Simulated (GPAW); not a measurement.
Records of electronic-structure calculations.

PbI2 (P-3m1): G0W0 with GPAW, start to end. It takes space group P-3m1 (No. 164, trigonal). The conventional cell has a = 4.555 Å, b = 4.555 Å, c = 6.977 Å, α = 90.00°, β = 90.00°, γ = 120.00°. Nearest to Pb lie 6 I at 3.21 Å. Nearest to I lie 3 Pb at 3.21 Å. Farther neighbours and most contacts between anions are not listed. The calculation used DFT, PBE, plane waves, PAW (and 1 further level or step) in GPAW 26.7.0, with cutoff 450 eV, GPAW PAW setups 1.2.1 data release, 3×3×2 k-mesh, nbands 294 in one of its runs. The PBE gap is 2.20 eV, direct. The G0W0 gap on the mesh is 3.04 eV. The GW settings are 3×3×2 mesh, 284 bands, screening to 100 eV, Godby-Needs plasmon pole. The known limits are not at the basis limit; no spin-orbit coupling; coarse k mesh. It took 4 runs, 1.8 min in all on 4 MPI ranks of Arm Neoverse V2, shared host (the runs of this entry). G0W0 moves the gap on the mesh from 2.20 eV to 3.04 eV (+0.84 eV), with Z of 0.80 and 0.81 at the edges. Only 2 of the mesh's irreducible points were corrected, so a valley elsewhere could overtake. The cell and positions come from the Crystallography Open Database and are kept as given unless a step says otherwise. Limits: no spin-orbit coupling. Bands and cutoff are finite, so the gap is not at the basis limit. The miss can reach some tenths of an eV and take either sign; the mesh is an error of its own. The 3×3×2 mesh is coarse for this cell, which bears on the long-range parts of exchange and screening.

```xyz
3
Lattice="4.5550 0.0000 0.0000 -2.2775 3.9447 0.0000 0.0000 0.0000 6.9770" Properties=species:S:1:pos:R:3 pbc="T T T"
Pb    0.0000    0.0000    0.0000
I     0.0000    2.6298    1.8489
I     2.2775    1.3149    5.1281
```

[Paths, hosts, dates, memory and timing lines, banners, echoed tables and standing remarks are left out of the program output.]

[Logs are printed without paths, hosts, clocks, repeated set-up lines and the standing remarks that a program may print on its own settings, such as how far it seeks lower states.]

[Runs of the session that timed out or met a known fault of the program may be left out.]

[Hosts, paths, dates, database ids (printed as entryN), source tags and the programs' standing remarks are cut or masked in the printed files.]
